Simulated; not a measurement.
# Second-order optical response of SnPbS2 (model structure)

How strongly does SnPbS2 (model structure) double the frequency of light? The cell was made here by substitution or stacking, whether or not such a phase is known.

Program: an electronic-structure code. Level of theory: DFT, PBE, plane-wave PAW, default files, scalar-relativistic, independent-particle optical response without local fields. Results are calculated unless marked as measured.

This is a report of a sequence of runs, with most program output left out.

### 1. The structure

The cell holds 4 atoms: 1 Pb, 1 Sn and 2 S. Its edges and angles: a = 4.390 Å, b = 4.038 Å, c = 29.726 Å, α = 90.0°, β = 90.0°, γ = 90.0°. The Sn of the upper face replaced by Pb in a single layer of SnS. Vacuum lies along c. The height across the vacuum is the one that the program set for its solve, not the one typed.

### 2. Relaxation

Spectra hang on bond lengths, so the cell is first brought to its minimum.

This step: DFT, PBE, plane-wave PAW, default files, scalar-relativistic, relaxation.

Input file input.yaml:

```yaml
crystal:
  lattice:
    - [4.38995123, 0.0, 0.0]
    - [0.0, 4.03847152, 0.0]
    - [0.0, 0.0, 18.92544]
  atoms:
    - { symbol: Pb, position: [0.0, 0.0, 0.57828634] }
    - { symbol: Sn, position: [0.5, 0.5, 0.42171366] }
    - { symbol: S, position: [0.0991, 0.0, 0.43957685] }
    - { symbol: S, position: [0.5991, 0.5, 0.56042315] }
  periodic: [true, true, false]
kpoints:
  mp_grid: { grid: [6, 7, 1] }
scf:
  occupations: { method: fermi_dirac, width: 0.05 }
hamiltonian:
  xc: pbe
  pseudopotentials: { kind: paw }
output:
  forces: true
  stress: true
relax:
  f_tol: 0.02
  max_steps: 50
  cell: {}
```

Launch:

```
$ dft run input.yaml --threads 4 --pin off --max-ram 8192MiB --backend cpu --events-out ev --progress --plain --runs-dir out
```

Elapsed: 31 s, on 4 threads of Intel Xeon 6975P-C (Granite Rapids), shared host; peak memory 0.85 GiB.

With the open boundary the program solves in a cell lengthened to 29.7 Å along the normal; volumes below are of that cell.

Relaxation path:

| step | energy less that of the first step (eV) | largest force component (eV/Å) | volume (Å³) |
| --- | --- | --- | --- |
| 1 | 0.0000 | 0.5958 | 527.01 |
| 2 | -0.0453 | 0.4064 | 535.65 |
| 3 | -0.0671 | 0.1020 | 536.96 |
| 4 | -0.0715 | 0.0707 | 537.17 |
| 5 | -0.0742 | 0.0334 | 536.43 |
| 6 | -0.0745 | 0.1004 | 526.90 |
| 7 | -0.0787 | 0.0116 | 530.85 |
| 8* | -0.0789 | 0.0116 | 530.85 |

Relaxation steps marked * repeat the geometry before them on a plane-wave basis chosen anew for their cell, so energy and pressure can jump there.

The run keeps the 2 symmetry operations that it works with, so distortions that break them were not tested.

```csv
cell as run,before,after,change
a (Å),4.390,4.282,-2.5 %
b (Å),4.038,4.171,+3.3 %
```

The atoms that moved most (Å, along periodic axes as changes of fractional coordinates times the final cell, across vacuum about the mean position):

```csv
atom,dx,dy,dz,length
Pb1,0.150,0.000,-0.051,0.158
S4,-0.132,0.000,0.055,0.142
S3,-0.060,0.000,-0.088,0.106
Sn2,0.042,0.000,0.084,0.094
```

The relaxation ends with a largest force component of 0.012 eV/Å.

### 3. Ground state and bands

The self-consistent density comes first; it also tells whether there is a gap, which decides the occupations and the need for a Drude term.

This step: DFT, PBE, plane-wave PAW, default files, scalar-relativistic, ground state.

Input file input.yaml:

```yaml
crystal:
  lattice:
    - [4.2815169519, 0.0, 0.0]
    - [0.0, 4.1709550374, 0.0]
    - [0.0, 0.0, 29.726413722]
  atoms:
    - { symbol: Pb, position: [0.0349715254, 0.0, 0.3664538512] }
    - { symbol: Sn, position: [0.5097715866, 0.5, 0.2713164415] }
    - { symbol: S, position: [0.0850927567, 0.0, 0.2769058243] }
    - { symbol: S, position: [0.5683641312, 0.5, 0.3586318693] }
  periodic: [true, true, false]
kpoints:
  mp_grid: { grid: [6, 7, 1] }
  band_path:
    path:
      - [0.0, 0.0, 0.0]
      - [-0.5, 0.0, 0.0]
      - [-0.5, -0.5, 0.0]
      - [0.0, -0.5, 0.0]
      - [0.0, 0.0, 0.0]
      - [-0.5, -0.5, 0.0]
    npoints: 12
scf:
  occupations: { method: fermi_dirac, width: 0.05 }
  n_extra_bands: 8
hamiltonian:
  xc: pbe
  pseudopotentials: { kind: paw }
output:
  forces: true
  stress: true
  populations: true
  write_bands: true
```

Wall time 15 s (4 threads); peak memory 1.1 GiB.

This step gave:

| Property | Result |
| --- | --- |
| free energy | -19736.5305 eV |
| Fermi energy | -3.734 eV |
| gap by band count | 1.509 eV |
| electrons | 40 |
| symmetry operations | 2 |
| gap on the path | 1.438 eV |
| least direct gap on the path | 1.502 eV |

There is a gap, 1.44 eV on the path. The cell is left with forces up to 0.01 eV/Å after its relaxation.

### 4. Spectrum

The spectrum is a sum over vertical transitions between filled and empty bands at the fixed density, so many empty bands are needed.

This step: DFT, PBE, plane-wave PAW, default files, scalar-relativistic, independent-particle optical response without local fields.

input.yaml, the sections that differ from step 3:

```yaml
kpoints:
  mp_grid: { grid: [6, 7, 1] }
scf:
  occupations: { method: fixed }
output:
  optics:
    e_range: [0, 15]
    de: 0.05
    sigma: 0.15
    nscf_kmesh: { grid: [12, 12, 1] }
    bands: { spectra_wanted_up_to: 15 }
# crystal, hamiltonian: as in step 3
```

The job ended after 2.6 min (4 threads; peak memory 2.8 GiB; 8.5 min of CPU time).

This step gave:

```
static polarisability along x                         : 6.446 Å
onset (0.5 % absorbance, or the direct gap if higher) : 1.502 eV
strongest absorbance peak                             : 3.186 eV
peak absorbance                                       : 22.51 %
least direct gap on the mesh                          : 1.502 eV
bands summed                                          : 121
spectra valid up to                                   : 21.69 eV
program's estimate of the k-sum error in Im epsilon   : 0.13 %
electrons in the f-sum                                : 25.38
```

The absorbance of the free sheet has structure finer than the step of the table below, so its rows give means over 0.5 eV, whole bins alone (the curve runs from 0 to 15 eV). Peaks (eV: height): E ∥ x 3.20: 22.5, 6.95: 8.61, 8.50: 9.00; E ∥ y 2.35: 15.7, 3.15: 21.1, 6.65: 9.22, 8.65: 8.49.

Table of absorbance of the free sheet by photon energy; means over each step:

```
photon energy (eV)  E ∥ x (%)  E ∥ y (%)
               0.5          0          0
               1.0    0.00226     1.9e-4
               1.5       1.98       1.28
               2.0       5.67       6.63
               2.5       12.6       13.9
               3.0       19.0       18.7
               3.5       18.6       18.4
               4.0       12.1       12.6
               4.5       10.7       10.6
               5.0       8.18       8.18
               5.5       6.69       7.09
               6.0       5.44       6.06
               6.5       7.40       8.46
               7.0       7.55       7.79
               7.5       6.24       5.98
               8.0       6.61       6.35
               8.5       8.69       7.93
               9.0       7.46       7.22
               9.5       6.52       6.85
              10.0       6.09       5.54
              10.5       5.34       4.68
              11.0       5.50       5.10
              11.5       4.78       4.22
              12.0       4.30       4.23
              12.5       3.41       3.54
              13.0       2.53       2.51
              13.5       2.63       2.43
              14.0       2.22       2.15
              14.5       1.94       1.93
```

### 5. Second-order susceptibility

The static χ(2) follows from first-order wave functions by the 2n+1 theorem, local fields included.

This step: DFT, PBE, plane-wave PAW, default files, scalar-relativistic, static second-order response by perturbation theory.

Changes to input.yaml since step 4:

```diff
@@ -18,8 +18,3 @@
   pseudopotentials: { kind: paw }
-output:
-  optics:
-    e_range: [0, 15]
-    de: 0.05
-    sigma: 0.15
-    nscf_kmesh: { grid: [12, 12, 1] }
-    bands: { spectra_wanted_up_to: 15 }
+dielectric:
+  raman: true
```

Run time: 10 min. Hardware: 4 threads; peak memory 3 GiB.

This step gave:

* largest chi(2) component at low energy: 160.8 nm pm/V

Static second-order susceptibility, cell value times cell height. Chi2, by row:

```
component  χ(2) (nm·pm/V)
      xxx           126.7
      xxz           -9.34
      xyy           160.8
      yyz           -9.27
```

### 6. What came out

| Property | Result |
| --- | --- |
| gap on the path | 1.44 eV |
| least direct gap on the path | 1.50 eV |
| static polarisability along x | 6.45 Å |
| onset (0.5 % absorbance, or the direct gap if higher) | 1.50 eV |
| strongest absorbance peak | 3.19 eV |
| peak absorbance | 22.5 % |
| largest chi(2) component at low energy (second-order susceptibility) | 161 nm pm/V |

The largest component at low energy is 161 nm pm/V. In the base spectrum excitons and phonon-assisted transitions are missing, and so are local fields; PBE gaps are as a rule too small, which pulls the onset down and the polarisability up, while the missing spin-orbit coupling works the other way with such heavy atoms. In the base run ε includes the program's bounded estimate of what the bands above those summed add. Spin-orbit coupling is left out although heavy atoms are present. In the base run the cell is 29.7 Å high, and the in-plane polarisability is (ε − 1) times that height over 4π; a run in another cell uses its own height.

[Logs are printed without paths, hosts, clocks, repeated set-up lines and the standing remarks that a program may print on its own settings, such as how far it seeks lower states.]

[Hosts, paths, dates, database ids (printed as entryN), source tags and the programs' standing remarks are cut or masked in the printed files.]
